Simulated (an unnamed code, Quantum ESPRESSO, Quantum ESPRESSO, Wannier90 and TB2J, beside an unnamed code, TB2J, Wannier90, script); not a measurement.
## FeCo: exchange couplings from Wannier functions

Aim: the exchange couplings of FeCo from a Wannier model by TB2J, checked against a sum over the plane-wave states themselves.

Main program and level: Quantum ESPRESSO, Wannier90 and TB2J, beside the unnamed code; PBE, plane waves, collinear spins.

This account leaves out most program logs.

In doubt: couplings from runs with rigid moments are approximate, which bears on exchange couplings and what follows from them.

### Step 1. Set-up

Symmetry: Pm-3m, No. 221, cubic system. The conventional cell has a = 2.857 Å, b = 2.857 Å, c = 2.857 Å, α = 90.00°, β = 90.00°, γ = 90.00°. Nearest to Fe lie 8 Co at 2.47 Å. Nearest to Co lie 8 Fe at 2.47 Å. Farther neighbours are not listed.

As a file:

```cif
data_structure
_symmetry_space_group_name_H-M 'Pm-3m'
_symmetry_Int_Tables_number 221
_cell_length_a 2.8570
_cell_length_b 2.8570
_cell_length_c 2.8570
_cell_angle_alpha 90.000
_cell_angle_beta 90.000
_cell_angle_gamma 90.000
_cell_volume 23.32
loop_
_atom_site_label
_atom_site_type_symbol
_atom_site_symmetry_multiplicity
_atom_site_Wyckoff_symbol
_atom_site_fract_x
_atom_site_fract_y
_atom_site_fract_z
_atom_site_occupancy
Fe1 Fe 1 b 0.50000 0.50000 0.50000 1
Co1 Co 1 a 0.00000 0.00000 0.00000 1
```

The cell is taken from the Crystallography Open Database. 

### Step 2. Self-consistent run

Isotropic couplings come from the two spin channels of a collinear state, so this run has no spin–orbit coupling. It also sets the energy scale for the windows.

Starting order: parallel moments.

File scf.in:

```
&control
  calculation = 'scf', prefix = 'w', outdir = './tmp', pseudo_dir = './pseudo'
/
&system
  ibrav = 0, nat = 2, ntyp = 2
  ecutwfc = 82
  occupations = 'smearing', smearing = 'fd', degauss = 0.003675
  nbnd = 29
  nspin = 2
  starting_magnetization(1) = 0.262
  starting_magnetization(2) = 0.176
/
&electrons
  conv_thr = 1e-09, mixing_beta = 0.4, mixing_mode = 'plain', electron_maxstep = 100
/
CELL_PARAMETERS angstrom
 2.85700000 0.00000000 0.00000000
 0.00000000 2.85700000 0.00000000
 0.00000000 0.00000000 2.85700000
ATOMIC_SPECIES
 Fe 1.0 Fe.upf
 Co 1.0 Co.upf
ATOMIC_POSITIONS crystal
 Fe 0.50000000 0.50000000 0.50000000
 Co 0.00000000 0.00000000 0.00000000
K_POINTS automatic
 7 7 7 0 0 0
```

On the command line:

```bash
$ OMP_NUM_THREADS=1 mpirun -n 4 pw.x -nk 4 -in scf.in > scf.out
```

Numbers from this step:

```
Fermi energy           : 18.41 eV
magnetization          : 4.56 μB
absolute magnetization : 4.89 μB
```

Spin moment in the sphere by atom:

| atom | spin moment in the sphere (μB) |
| --- | --- |
| Fe1 | 2.87 |
| Co2 | 1.82 |

The run ends ferromagnetic, in the typed pattern.

### Step 3. Non-self-consistent run

This interface needs every point of a uniform mesh, without symmetry, and many empty states for the outer window.

File nscf.in:

```
&control
  calculation = 'nscf', prefix = 'w', outdir = './tmp', pseudo_dir = './pseudo', verbosity = 'low'
/
&system
  ibrav = 0, nat = 2, ntyp = 2
  ecutwfc = 82
  occupations = 'smearing', smearing = 'fd', degauss = 0.003675
  nbnd = 46
  nspin = 2
  starting_magnetization(1) = 0.262
  starting_magnetization(2) = 0.176
  nosym = .true., noinv = .true.
/
&electrons
  conv_thr = 1e-09, mixing_beta = 0.4, mixing_mode = 'plain', electron_maxstep = 100, diago_full_acc = .true.
/
CELL_PARAMETERS angstrom
 2.85700000 0.00000000 0.00000000
 0.00000000 2.85700000 0.00000000
 0.00000000 0.00000000 2.85700000
ATOMIC_SPECIES
 Fe 1.0 Fe.upf
 Co 1.0 Co.upf
ATOMIC_POSITIONS crystal
 Fe 0.50000000 0.50000000 0.50000000
 Co 0.00000000 0.00000000 0.00000000
K_POINTS crystal
125
 0.0000000000 0.0000000000 0.0000000000 0.00800000
 0.0000000000 0.0000000000 0.2000000000 0.00800000
 0.0000000000 0.0000000000 0.4000000000 0.00800000
 ... (the rest of the uniform mesh)
```

On the command line:

```bash
$ OMP_NUM_THREADS=1 mpirun -n 4 pw.x -nk 4 -in nscf.in > nscf.out
```

### Step 4. The interface to Wannier90, spin up

Overlaps and projections are written for Wannier90; the same call with spin_component = 'down' serves the other channel.

File pw2wan.in:

```
&inputpp
  outdir = './tmp', prefix = 'w', seedname = 'w_up'
  write_mmn = .true., write_amn = .true., spin_component = 'up'
/
```

On the command line:

```bash
$ OMP_NUM_THREADS=1 mpirun -n 4 pw2wannier90.x -in pw2wan.in > pw2wannier90_up.out
```

### Step 5. Wannier90, spin up

The subspace is chosen for smoothness across the zone with the frozen states kept; with no localisation steps the functions are the projections of the trial orbitals on that subspace.

File w_up.win:

```
num_wann = 18
num_bands = 38
exclude_bands = 1-8
dis_win_max = 68.07
dis_froz_max = 21.41
dis_num_iter = 100
dis_conv_tol = 1e-7
dis_mix_ratio = 0.8
num_iter = 0
conv_tol = 1e-6
conv_window = 4
num_print_cycles = 50
guiding_centres = true
write_hr = true
write_xyz = true
begin projections
f=0.500000,0.500000,0.500000:s;p;d
f=0.000000,0.000000,0.000000:s;p;d
end projections
begin unit_cell_cart
ang
 2.85700000 0.00000000 0.00000000
 0.00000000 2.85700000 0.00000000
 0.00000000 0.00000000 2.85700000
end unit_cell_cart
begin atoms_frac
Fe 0.50000000 0.50000000 0.50000000
Co 0.00000000 0.00000000 0.00000000
end atoms_frac
mp_grid = 5 5 5
begin kpoints
 0.0000000000 0.0000000000 0.0000000000
 0.0000000000 0.0000000000 0.2000000000
 0.0000000000 0.0000000000 0.4000000000
 ... (the rest of the uniform mesh)
end kpoints
```

On the command line:

```bash
$ OMP_NUM_THREADS=1 mpirun -n 4 wannier90.x w_up > wannier90_up.out
```

Numbers from this step:

```
gauge-invariant spread : 9.689 Å²
diagonal spread        : 0 Å²
off-diagonal spread    : 8.042 Å²
total spread           : 17.73 Å²
```

Interpolated by postw90 (geninterp) along a path through the zone, the model misses the run's bands near the Fermi energy by 14 meV r.m.s. (84 meV at most).

### Step 6. Wannier90, spin down

w_dn.win is the same file as w_up.win; the overlaps are those of the other spin channel.

On the command line:

```bash
$ OMP_NUM_THREADS=1 mpirun -n 4 wannier90.x w_dn > wannier90_dn.out
```

This step gave:

```
gauge-invariant spread : 10.03 Å²
diagonal spread        : 0 Å²
off-diagonal spread    : 8.353 Å²
total spread           : 18.38 Å²
```

Interpolated by postw90 (geninterp) along a path through the zone, the model misses the run's bands near the Fermi energy by 5.1 meV r.m.s. (26 meV at most).

### Step 7. Couplings by TB2J, mesh 9×9×9

TB2J builds Green's functions from the two spin models and rotates the on-site exchange splitting of each magnetic atom.

On the command line:

```bash
$ OMP_NUM_THREADS=1 wann2J.py --posfile POSCAR --efermi 18.4090 --kmesh 9 9 9 --elements Co Fe --prefix_up w_up --prefix_down w_dn --emin -10.3 --nz 60 --rcut 8 --np 1 --output_path TB2J_results > tb2j.out
```

exchange.out, its first lines:

```text
==========================================================================================
Information:
Exchange parameters generated by TB2J 0.9.22
 Input from collinear Wannier90 data.
 Tight binding data from ./.
 Prefix of wannier function files:w_up and w_dn.
Warning: Please check if the noise level of Wannier function Hamiltonian to make sure it is much smaller than the exchange values.

Wannier90 WS interpolation: global ndegen Wigner-Seitz weights (scheme 1).

==========================================================================================
Cell (Angstrom):
2.85700000  0.00000000  0.00000000
0.00000000  2.85700000  0.00000000
0.00000000  0.00000000  2.85700000

==========================================================================================
Atoms:
(Note: charge and magmoms only count the wannier functions.)
Atom number        x             y             z       w_charge  w_magmom
Fe1             1.42850000    1.42850000    1.42850000    7.8635    2.9217
Co1             0.00000000    0.00000000    0.00000000    9.1536    1.6802
Total                                                    17.0171    4.6019

==========================================================================================
Orbitals used in decomposition:
The name of the orbitals for the decomposition:
Fe1 : ['orb_1', 'orb_2', 'orb_3', 'orb_4', 'orb_5', 'orb_6', 'orb_7', 'orb_8', 'orb_9']
Co1 : ['orb_1', 'orb_2', 'orb_3', 'orb_4', 'orb_5', 'orb_6', 'orb_7', 'orb_8', 'orb_9']

==========================================================================================
Exchange:
    i      j          R        J_iso(meV)          vector          distance(A)
----------------------------------------------------------------------------------------
   Co1   Fe1   ( -1,  -1,  -1) 21.9665   (-1.429, -1.429, -1.429)  2.474
J_iso: 21.9665
Combined J tensor (meV) [J = Jiso*I + DMI_antisymmetric + Jani_symmetric]:
[[21.966  0.     0.   ]
 [ 0.    21.966  0.   ]
 [ 0.     0.    21.966]]
----------------------------------------------------------------------------------------
   Co1   Fe1   ( -1,  -1,   0) 22.0140   (-1.429, -1.429,  1.429)  2.474
J_iso: 22.0140
Combined J tensor (meV) [J = Jiso*I + DMI_antisymmetric + Jani_symmetric]:
[[22.014  0.     0.   ]
 [ 0.    22.014  0.   ]
 [ 0.     0.    22.014]]
----------------------------------------------------------------------------------------
   Co1   Fe1   ( -1,   0,  -1) 22.0153   (-1.429,  1.429, -1.429)  2.474
J_iso: 22.0153
Combined J tensor (meV) [J = Jiso*I + DMI_antisymmetric + Jani_symmetric]:
[[22.015  0.     0.   ]
 [ 0.    22.015  0.   ]
 [ 0.     0.    22.015]]
----------------------------------------------------------------------------------------
   Co1   Fe1   ( -1,   0,   0) 22.0540   (-1.429,  1.429,  1.429)  2.474
J_iso: 22.0540
Combined J tensor (meV) [J = Jiso*I + DMI_antisymmetric + Jani_symmetric]:
[[22.054  0.     0.   ]
 [ 0.    22.054  0.   ]
```

### Step 8. The force theorem without a model

The same theorem can be summed over the plane-wave states with the whole exchange field, which needs no model and serves as the reference.

File input.yaml:

```yaml
crystal:
  lattice:
    - [2.857, 0.0, 0.0]
    - [0.0, 2.857, 0.0]
    - [0.0, 0.0, 2.857]
  atoms:
    - { symbol: Fe, position: [0.5, 0.5, 0.5], spin: 2.8 }
    - { symbol: Co, position: [0.0, 0.0, 0.0], spin: 2.0 }
magnetization:
  spin_polarized: true
kpoints:
  mp_grid: { grid: [7, 7, 7] }
scf:
  occupations: { method: fermi_dirac, width: 0.1 }
  max_iter: 120
hamiltonian:
  xc: pbe
  pseudopotentials: { kind: paw, paw: { folder: soft_1 } }
output:
  eigenstates:
    nscf_kmesh: { grid: [9, 9, 9] }
    top_band: c49
    exchange_couplings: { magnetic: [{ species: Co }, { species: Fe }], moments: rigid }
```

On the command line:

```bash
$ dft run input.yaml --threads 4 --pin off --max-ram 8192MiB --backend cpu --events-out ev --progress --plain --runs-dir out
```

Run time: 3.9 s. Hardware: 4 threads; peak memory 0.35 GiB.

Both sets by shell (meV; means, or a range where the pairs of a shell differ clearly):

| pair | distance (Å) | pairs | TB2J | without a model |
| --- | --- | --- | --- | --- |
| Co-Fe | 2.474 | 16 | 22.0 | 29.4 |
| Co-Co | 2.857 | 6 | 1.46 | 1.76 |
| Fe-Fe | 2.857 | 6 | 1.30 | 2.86 |
| Co-Co | 4.040 | 12 | 0.464 | 0.563 |
| Fe-Fe | 4.040 | 12 | 1.57 | 1.56 |
| Co-Fe | 4.738 | 48 | 0.660 | 1.10 |
| Co-Co | 4.948 | 8 | -0.0338 | -0.170 |
| Fe-Fe | 4.948 | 8 | -2.03 | -2.27 |

### Step 9. What came out

```json
{
 "J of Co-Fe at 2.474 Å, TB2J (E = −Σ J e·e, ordered pairs)": "22.0 meV",
 "J of Co-Fe at 2.474 Å, without a model": "29.4 meV",
 "r.m.s. difference over the listed pairs": "25 % of the reference"
}
```

For the strongest shell of the reference, Co-Fe at 2.474 Å, TB2J gives 22.0 meV and the sum without a model 29.4 meV; over all listed pairs the two differ by 25 % of the reference (r.m.s.). The TB2J set misses by more than a quarter, so it isn't confirmed. TB2J takes the on-site part of the exchange splitting and leaves out spin-dependent hoppings, so its couplings hang on the Wannier functions; known faults of TB2J with misplaced Wannier centres can add to a miss. The reference is free of that choice, but its convergence in the mesh wasn't tested. Potentials (norm-conserving and PAW), meshes and smearings (0.05 and 0.1 eV) differ too, and the largest site moments are 2.87 and 2.80 μB. Both rotate rigid moments at a frozen potential, which can miss size and sign. The typed state was kept; it was not shown to be the lowest, and a real sample may order otherwise.

[Logs and program files are shortened in this print: banners, set-up blocks, solver, clock and traceback lines can be left out without a mark of their own.]

[Logs are printed without paths, hosts, clocks, repeated set-up lines and the standing remarks that a program may print on its own settings, such as how far it seeks lower states.]

[Hosts, paths, dates, database ids (printed as entryN), source tags and the programs' standing remarks are cut or masked in the printed files.]

[Where a cell is said to come from a database of computed structures, the database is the Materials Project.]

[Lattice constants of own cells that a recipe calls measured were typed without a cited source.]

[This study's Quantum ESPRESSO runs used version 7.5.]
